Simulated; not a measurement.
## Quasiparticle gap of Bi2Te2Se (R-3m)

Wanted: the fundamental gap of Bi2Te2Se (R-3m) with a many-body correction, and what it costs.

Method: HSE06, then G0W0 on it, plane waves, PAW.

**What was measured.**

- Gap 285 meV: optical gap from Tauc-Lorentz fit to transmission; infrared transmission; 295 K; bulk crystal (cleaved flakes of floating-zone crystal, about 0.8-9 um thick) (“Optical properties of Bi2Te2Se at ambient and high pressure”, 2012, arxiv:1209.3593).

- Gap 300 meV: optical gap edge estimated from in-plane optical conductivity; infrared reflectance with Kramers-Kronig analysis; 295 K; bulk crystal (freshly cleaved floating-zone single crystal) (“Optical properties of Bi2Te2Se at ambient and high pressure”, 2012, arxiv:1209.3593).

- Gap 0.26 eV: direct optical gap at x=1, from extrapolated squared Kubelka-Munk function; diffuse reflectance FT-IR; 300 K; powder (finely ground melt-grown ingot, not fully ordered on the chalcogen sites) (“Two Band Model Interpretation of the p to n Transition in Ternary Tetradymite Topological Insulators”, 2015, arxiv:1506.05524).

This is a report of a sequence of runs, with most program output left out.

In doubt: masses and optical values from hybrid runs of this build are listed as unsure (step 3), which bears on the screening that GW takes from such a start.

**1. The starting structure**

The structure is trigonal, space group R-3m (No. 166). The conventional cell has a = 4.307 Å, b = 4.307 Å, c = 29.995 Å, α = 90.00°, β = 90.00°, γ = 120.00°. Nearest to Bi lie 3 Te at 3.04 Å and 3 Se at 3.08 Å. Te has 3 Bi at 3.04 Å nearest. Nearest to Se lie 6 Bi at 3.08 Å. Farther neighbours and most contacts between anions are not listed.

Geometry: measured lattice cell, ions relaxed with r2SCAN; the structure entry is the Materials Project's. The runs that relaxed it are not among those shown. Spin-orbit coupling is left out unless a step names it. The default PAW set here is soft_2. Its files were made with PBE.

**2. The starting point: HSE06**

The screened hybrid is the usual rung above semilocal functionals: a quarter of exact exchange, cut off beyond a few ångström.

This step: DFT, HSE06, plane waves, PAW.

The input, input.yaml:

```yaml
crystal:
  lattice:
    - [2.15335, 1.243237, 9.998467]
    - [-2.15335, 1.243237, 9.998467]
    - [0.0, -2.486474, 9.998467]
  atoms:
    - { symbol: Bi, position: [0.6058320132, 0.6058320132, 0.6058320132] }
    - { symbol: Bi, position: [0.3941679868, 0.3941679868, 0.3941679868] }
    - { symbol: Te, position: [0.2144078156, 0.2144078156, 0.2144078156] }
    - { symbol: Te, position: [0.7855921844, 0.7855921844, 0.7855921844] }
    - { symbol: Se, position: [0.0, 0.0, 0.0] }
kpoints:
  mp_grid: { grid: [4, 4, 4] }
  band_path:
    path:
      - [0.0, 0.0, 0.0]
      - [0.5, 0.5, 0.5]
      - [0.82302594, 0.17697406, 0.5]
      - [0.50000002, -0.1769741, 0.17697408]
      - [0.50000001, -2.0e-08, 2.0e-08]
      - [0.33848706, -0.33848706, 0.0]
      - [0.66151298, -2.0e-08, 0.33848704]
      - [0.50000002, -1.0e-08, 0.49999998]
    npoints: 1
hamiltonian:
  xc: hse06
scf:
  occupations: { method: fixed }
  n_extra_bands: 5
output:
  eigenvalues: true
```

Command:

```sh
> dft run input.yaml --threads 3 --pin off --max-ram 92160MiB --backend cuda --events-out ev --progress --plain --runs-dir out --devices 1 --max-vram 13GiB  # rebuilt from the run's record
```

Wall time 39 s (1 × NVIDIA H100 80GB HBM3 (shared by 6 runs) with 3 threads of AMD EPYC 7R13 (Zen 3), shared host); peak memory 1.8 GiB.

Numbers from this step:

```yaml
gap: 0.4710 eV
valence_top_at: Γ
conduction_bottom_at: Γ
least_direct_gap: 0.4710 eV
exact_exchange_fraction: 0.25
```

The gap is direct, at Γ.

**3. One-shot GW**

Now the one-shot GW correction: screening in the RPA, then the self-energy of the levels asked for.

This step: G0W0 on HSE06, plane waves, PAW.

input.yaml, the sections that differ from step 2:

```yaml
kpoints:
  mp_grid: { grid: [4, 4, 4] }
scf:
  occupations: { method: fixed }
gw:
  n_empty_bands: 443
  ecut_chi: 114
  qp_bands: [v2, c2]
  qp_kpoints: band_edges
  screening: { model: contour_deformation }
# crystal, hamiltonian: as in step 2
# output: removed
```

The job ended after 2.6 min (1 × NVIDIA H100 80GB HBM3 (shared by 6 runs) with 3 threads; peak memory 2.6 GiB).

This step gave:

```yaml
bands_summed: 482
rpa_eps_infinity_on_this_mesh_eigenvalues: 20.63, 20.63, 23.23
plane_waves_in_the_screening_matrix: 449
q_points_in_the_mesh: 64
g0w0_gap_on_the_mesh: 0.4763 eV
k_of_the_valence_top: 0, 0, 0
k_of_the_conduction_bottom: 0, 0, 0
starting_gap_on_the_mesh: 0.4709 eV
z_at_the_valence_top: 0.7815
z_at_the_conduction_bottom: 0.7977
least_direct_g0w0_gap_on_the_computed_points: 0.4763 eV
```

The gap on the mesh goes from 0.47 eV to 0.48 eV, a correction of +0.01 eV. Between the two edge states, bare exchange in place of the xc potential would open the gap by 3.11 eV, and correlation takes back 3.11 eV.

Limits: finite bands, cutoff and mesh; no spin-orbit coupling. v1 is the top filled band, c1 the lowest empty one. Levels before and after the correction, in eV, zero at the valence-band top of each column:

```
       conduction bottom  valence top
HSE06               0.47         0.00
 G0W0               0.48         0.00
```

|  | level | occupation | energy (eV) |
| --- | --- | --- | --- |
| HSE06 | Γ v2 | 2 | -1.130 |
| HSE06 | Γ v1 | 2 | 0.000 |
| HSE06 | Γ c1 | 0 | 0.471 |
| HSE06 | Γ c2 | 0 | 1.282 |
| G0W0 | Γ v2 | 2 | -1.122 |
| G0W0 | Γ v1 | 2 | 0.000 |
| G0W0 | Γ c1 | 0 | 0.476 |
| G0W0 | Γ c2 | 0 | 1.312 |

Mean over the mesh in bins of 0.25 1/Å. Table of static inverse dielectric function, diagonal by length of q+G:

| length of q+G (Å⁻¹) | static inverse dielectric function, diagonal |
| --- | --- |
| 0.24 | 0.0860 |
| 0.49 | 0.158 |
| 0.79 | 0.252 |
| 1.03 | 0.339 |
| 1.25 | 0.412 |
| 1.52 | 0.505 |
| 1.76 | 0.577 |
| 1.99 | 0.637 |
| 2.25 | 0.695 |
| 2.50 | 0.742 |
| 2.74 | 0.779 |
| 3.00 | 0.814 |
| 3.26 | 0.846 |
| 3.50 | 0.873 |
| 3.75 | 0.898 |
| 4.01 | 0.919 |
| 4.25 | 0.934 |
| 4.50 | 0.947 |
| 4.76 | 0.958 |
| 5.00 | 0.967 |
| 5.25 | 0.974 |
| 5.42 | 0.978 |

How the two edges are built up, in eV (the quasiparticle level is the starting level plus Σx plus Σc less Vxc):

| run | edge | start | Σx | Σc | Vxc | Z | QP |
| --- | --- | --- | --- | --- | --- | --- | --- |
| G0W0 | valence top | 8.92 | -15.07 | 0.16 | -14.82 | 0.78 | 8.82 |
| G0W0 | conduction bottom | 9.39 | -9.67 | -2.95 | -12.52 | 0.80 | 9.29 |

For a hybrid start, Vxc holds its share of exact exchange.

**4. Results**

* HSE06 gap: 0.47 eV, direct
* G0W0 gap on the mesh: 0.48 eV, from k = Γ to k = Γ
* GW settings: 4×4×4 mesh, 443 empty bands, screening to 114 eV
* known limits: not at the basis limit; no spin-orbit coupling

In words: G0W0 changes the gap by +0.01 eV, from 0.47 eV to 0.48 eV on the mesh: the valence edge shifts by −0.10 eV and the conduction edge by −0.09 eV on the run's own scale. Z is 0.78 and 0.80 at the edges, as usual for well-defined quasiparticles. The GW step took 2.6 min, about 3.9 times the 39 s of the HSE06 step. Bands and cutoff are finite, so the gap is not at the basis limit. The miss can reach some tenths of an eV and take either sign; the mesh is an error of its own. Against experiment, by G0W0@HSE06: the gap of 0.48 eV lies +0.19 eV from the measured 285 meV (optical, 295 K, 2012); the gap of 0.48 eV lies +0.18 eV from the measured 300 meV (optical, 295 K, 2012); the direct gap of 0.48 eV lies +0.22 eV from the measured 0.26 eV (direct, 300 K, 2015). An exciton line or allowed optical edge lies below the quasiparticle gap by the binding energy; a forbidden edge can push the onset above it. The calculation has static nuclei and no excitons; a measured gap holds zero-point and thermal motion, which mostly lowers it. With atoms this heavy the missing spin-orbit coupling can matter too.

[Paths, hosts, dates, memory and timing lines, banners, echoed tables and standing remarks are left out of the program output.]

[Logs are printed without paths, hosts, clocks, repeated set-up lines and the standing remarks that a program may print on its own settings, such as how far it seeks lower states.]

[Runs of the session that timed out or met a known fault of the program may be left out.]

[Cells called generated may have been cut or substituted from an entry of the Crystallography Open Database or the Materials Project.]

[Hosts, paths, dates, database ids (printed as entryN), source tags and the programs' standing remarks are cut or masked in the printed files.]
